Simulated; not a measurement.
# Lattice dynamics of HgTe (Coloradoite, F-43m)

Task: relax HgTe (Coloradoite, F-43m), then find its harmonic phonons.

Program: an electronic-structure code. Level of theory: DFT PBEsol, scalar-relativistic, plane waves, PAW. Results are calculated unless marked as measured.

Report form: the programs' logs are mostly left out.

The database entry behind the starting cell differs from later determinations by our own check (about 0.5 % short), so it need not match the best structure at ambient conditions.

## (1) Starting point

It takes space group F-43m (No. 216, cubic). Conventional cell: a = 6.429 Å, b = 6.429 Å, c = 6.429 Å, α = 90.00°, β = 90.00°, γ = 90.00°. Nearest to Hg lie 4 Te at 2.78 Å. Nearest to Te lie 4 Hg at 2.78 Å. Farther neighbours and most contacts between anions are not listed.

Structure file:

```cif
data_structure
_symmetry_space_group_name_H-M 'P 1'
_symmetry_Int_Tables_number 1
_cell_length_a 4.5460
_cell_length_b 4.5460
_cell_length_c 4.5460
_cell_angle_alpha 60.000
_cell_angle_beta 60.000
_cell_angle_gamma 60.000
_cell_volume 66.43
loop_
_atom_site_label
_atom_site_type_symbol
_atom_site_fract_x
_atom_site_fract_y
_atom_site_fract_z
_atom_site_occupancy
Hg1 Hg 0.00000 0.00000 0.00000 1
Te2 Te 0.25000 0.25000 0.25000 1
```

## (2) Bringing the structure to rest

The cell and atoms are relaxed, since residual forces and stress would shift the frequencies.

input.yaml reads:

```yaml
crystal:
  lattice:
    - [0.0, 3.2145, 3.2145]
    - [3.2145, 0.0, 3.2145]
    - [3.2145, 3.2145, 0.0]
  atoms:
    - { symbol: Hg, position: [0.0, 0.0, 0.0] }
    - { symbol: Te, position: [0.25, 0.25, 0.25] }
kpoints:
  mp_grid: { grid: [14, 14, 14] }
hamiltonian:
  xc: pbesol
scf:
  occupations: { method: gaussian, width: 0.1 }
output:
  forces: true
  stress: true
  eigenvalues: true
  write_density: true
  write_potential: true
  elf: true
  volumetric_format: npy
relax:
  adjacent_minimum: "off"
  f_tol: 0.005
  max_steps: 80
  cell: { stress_tol: 0.05 }
```

Started as:

```console
> dft run input.yaml --threads 4 --pin off --max-ram 8192MiB --backend cpu --events-out ev --progress --plain --runs-dir out
```

Run time: 11 s. Hardware: 4 threads of AMD EPYC 9B14 (Zen 4), shared host; peak memory 0.56 GiB; 43 s of CPU time.

Step by step:

| step | energy less that of the first step (eV) | largest force component (eV/Å) | pressure (GPa) | volume (Å³) |
| --- | --- | --- | --- | --- |
| 1 | 0.0000 | 0.0000 | 1.73 | 66.43 |
| 2 | -0.0077 | 0.0000 | -0.90 | 70.55 |
| 3 | -0.0126 | 0.0000 | -0.07 | 69.08 |
| 4 | -0.0126 | 0.0000 | 0.00 | 68.95 |
| 5* | -0.0131 | 0.0000 | 0.00 | 68.95 |

Relaxation steps marked * repeat the geometry before them on a plane-wave basis chosen anew for their cell, so energy and pressure can jump there.

Forces are held to the 24 operations that the run works with; a distortion that breaks them can't arise in this run.

```csv
"conventional cell, symmetrised",before,after,change
a (Å),6.429,6.509,+1.3 %
b (Å),6.429,6.509,+1.3 %
c (Å),6.429,6.509,+1.3 %
volume (Å³/atom),33.22,34.48,+3.8 %
```

Final coordinates:

```cif
data_structure
_symmetry_space_group_name_H-M 'P 1'
_symmetry_Int_Tables_number 1
_cell_length_a 4.6028
_cell_length_b 4.6028
_cell_length_c 4.6028
_cell_angle_alpha 60.000
_cell_angle_beta 60.000
_cell_angle_gamma 60.000
_cell_volume 68.95
loop_
_atom_site_label
_atom_site_type_symbol
_atom_site_fract_x
_atom_site_fract_y
_atom_site_fract_z
_atom_site_occupancy
Hg1 Hg 0.00000 0.00000 0.00000 1
Te2 Te 0.25000 0.25000 0.25000 1
```

This step gave:

```
pressure          : -6.89e-4 GPa
volume per atom   : 34.48 Å³
gap on the k-mesh : 0 eV
```

Valence density in the ac plane of a cell with a along [110], b along [-110] and c along [001] of the cube at fractional y = 0.000, with atoms of Hg and Te within 0.2 Å of it. It is the smooth field of the valence electrons, not physical close to the nuclei.

Ten steps, logarithmic in the rise over the least value, from '_' (0 e/Å³) to '@' (15 e/Å³), each cell a mean:
```
@@%%++::..........::==##@@@@%%++::..........::==##@@
##**==::::------::::--++####**==::::------::::--++##
==--::::--++****==--::--====--::::--++****==--::--==
....::::==##@@%%**--::........::::==##@@%%**--::....
____..::++%%@@@@**--::..______..::++%%@@@@**--::..__
____..::==**%%##++::..________..::==**%%##++::..____
______..::==++==--::..__________..::==++==--::..____
________..::::::....______________..::::::....______
__________......____________________......__________
____________________________________________________
____________________________________________________
____________________________________________________
____________________________________________________
..______________________....______________________..
::::..______________....::::::..______________....::
++==::..____________::--++++==::..____________::--++
%%##==::__________..--**%%%%##==::__________..--**%%
@@%%**::..______..::==##@@@@%%**::..______..::==##@@
```
Columns run along a (9.2 Å), rows up along c (6.5 Å), edges of the conventional cell, whose origin can differ from the input's. Atoms in or near the plane, at fractional coordinates: Hg at (0.50, 0.00), Hg at (0.00, 0.00), Te at (0.75, 0.75), Te at (0.25, 0.75).

Electrostatic potential energy in the ac plane of a cell with a along [110], b along [-110] and c along [001] of the cube at fractional y = 0.000, with atoms of Hg and Te within 0.2 Å of it. With pseudopotentials it is smooth inside the atoms' cores, unlike the true potential.

Ten even steps from '0' (-37 eV) to '9' (24 eV), each cell a mean:
```
00367777775000036777777500
02566555676310256655567631
55665566467655566556646765
77764899657777776489965777
77764999747777776499974777
88764798557788876479855778
88775444567888877544456788
88877666777888887766677788
88887777778888888777777888
88888888888888888888888888
88888888888888888888888888
88888888888888888888888888
88888888888888888888888888
77788888888777778888888877
67778888887766777888888776
24677888877532467788887753
00477888775200047788877520
00267777774000026777777400
```
Columns run along a (9.2 Å; values clipped at the 3rd and 97th percentile), rows up along c (6.5 Å), edges of the conventional cell, whose origin can differ from the input's. Atoms in or near the plane, at fractional coordinates: Hg at (0.50, 0.00), Hg at (0.00, 0.00), Te at (0.75, 0.75), Te at (0.25, 0.75).

ELF in the ac plane of a cell with a along [110], b along [-110] and c along [001] of the cube at fractional y = 0.000, with atoms of Hg and Te within 0.2 Å of it. It is the smooth field of the valence electrons, not physical close to the nuclei.

Ten even steps from '0' (0.01) to '9' (0.69), each cell a mean:
```
87535788644688753578864468
76447877864567644787786456
54477544785345447754478534
33586201477433358620147743
23686110478422368611047842
02687412578410268741257841
01588766786300158876678630
00268888874100026888887410
00024677531000002467753100
00001222100000000122210000
00000000000000000000000000
00000000000000000000000000
11000000000011100000000001
22110000001222211000000122
43321000023344332100002334
65432000134556543200013455
77542111235677754211123567
97643444335789764344433578
```
Columns run along a (9.2 Å), rows up along c (6.5 Å), edges of the conventional cell, whose origin can differ from the input's. Atoms in or near the plane, at fractional coordinates: Hg at (0.50, 0.00), Hg at (0.00, 0.00), Te at (0.75, 0.75), Te at (0.25, 0.75).

In this step the volume went from 33.22 to 34.48 Å³/atom.

## (3) Relaxing to small forces for the phonons

Phonons need a cell at rest on their own settings, so the relaxation is repeated with tight tolerances on forces and stress, using the mesh and the filling of the phonon run that follows.

input.yaml reads:

```yaml
crystal:
  lattice:
    - [0.0, 3.254686348, 3.254686348]
    - [3.254686348, 0.0, 3.254686348]
    - [3.254686348, 3.254686348, 0.0]
  atoms:
    - { symbol: Hg, position: [0.0, 0.0, 0.0] }
    - { symbol: Te, position: [0.25, 0.25, 0.25] }
kpoints:
  mp_grid: { grid: [14, 14, 14] }
hamiltonian:
  xc: pbesol
scf:
  occupations: { method: methfessel_paxton, width: 0.2 }
output:
  forces: true
  stress: true
  eigenvalues: true
relax:
  adjacent_minimum: "off"
  f_tol: 0.001
  max_steps: 60
  cell: { stress_tol: 0.01 }
```

Run time: 4.9 s. Hardware: 4 threads; peak memory 0.58 GiB; 18 s of CPU time.

Little changed from the start: no atom moved by 0.005 Å and no cell edge by 0.1 %.

Numbers from this step:

```yaml
pressure: -0.003389 GPa
```

The forces vanish by symmetry and the pressure is -0.003 GPa, within the tolerances set. The cell now holds 34.48 Å³/atom.

## (4) Modes at Γ

The zone centre is the only wavevector solved here; it holds the modes that light can see, as far as symmetry allows. No field response is asked, since the mesh shows no gap.

Edit input.yaml of step 3 so:

```diff
@@ -15,9 +15,4 @@
 output:
-  forces: true
-  stress: true
   eigenvalues: true
-relax:
-  adjacent_minimum: "off"
-  f_tol: 0.001
-  max_steps: 60
-  cell: { stress_tol: 0.01 }
+phonons:
+  method: dfpt
```

Run time: 19 s. Hardware: 4 threads; peak memory 1.3 GiB; 71 s of CPU time.

Numbers from this step:

| Item | Value |
| --- | --- |
| sum-rule residual before enforcement | 1.80e-4 eV/Å² |
| point group | -43m |
| highest optical mode at the zone centre (no LO-TO term) | 108.9 cm⁻¹ |
| lowest optical zone-centre mode | 108.9 cm⁻¹ |

Patterns of degenerate modes are one choice out of their space. Modes at Γ, with each element's share of the kinetic energy:

```
mode  frequency (cm⁻¹)  symmetry  Hg %  Te %
   1               0.0  acoustic    61    39
   2               0.0  acoustic    61    39
   3               0.0  acoustic    61    39
   4             108.9        T2    39    61
   5             108.9        T2    39    61
   6             108.9        T2    39    61
```

Displacements in mode 5 (108.9 cm⁻¹), the largest set to 1:
```
Hg1  0.00 -0.64  0.13
Te2  0.00  1.00 -0.20
```

Before it was imposed, the acoustic sum rule was missed by 1.8e-4 eV/Å². Small misses are needed for a sound result but don't prove that mesh and cutoff are converged. The lowest optical mode is real, 109 cm⁻¹.

## (5) What came out

| Quantity | Value |
| --- | --- |
| space group after relaxation (within 0.01 Å) | F-43m |
| volume per atom | 34.5 Å³ |
| electronic character | no gap on this mesh |
| highest optical mode at the zone centre (no LO-TO term) | 109 cm⁻¹ |
| lowest optical zone-centre mode | 109 cm⁻¹ |
| imaginary modes at Γ (the only wavevector solved) | none |

In words: The structure is stable against zone-centre distortions, since no mode there is imaginary; other wavevectors were not solved, so zone-boundary instabilities are untested. The optical modes at Γ form one degenerate level at 109 cm⁻¹. No dispersion was computed. Where the functional closes the gap at Γ, the partly filled states at that one point of a Γ-centred mesh soften the zone-centre modes by up to a few per cent. With no gap, or one that is small against the smearing, the frequencies hang on the k mesh and the smearing, most of all near Kohn anomalies. A semilocal functional can close a gap that the real compound would have, so the metallic treatment may be an artefact of the level. Spin-orbit coupling is left out, which can matter for the heavy elements here. These are harmonic frequencies at zero temperature: anharmonic shifts, linewidths and thermal expansion are left out.

[Logs are printed without paths, hosts, clocks, repeated set-up lines and the standing remarks that a program may print on its own settings, such as how far it seeks lower states.]

[Hosts, paths, dates, database ids (printed as entryN), source tags and the programs' standing remarks are cut or masked in the printed files.]
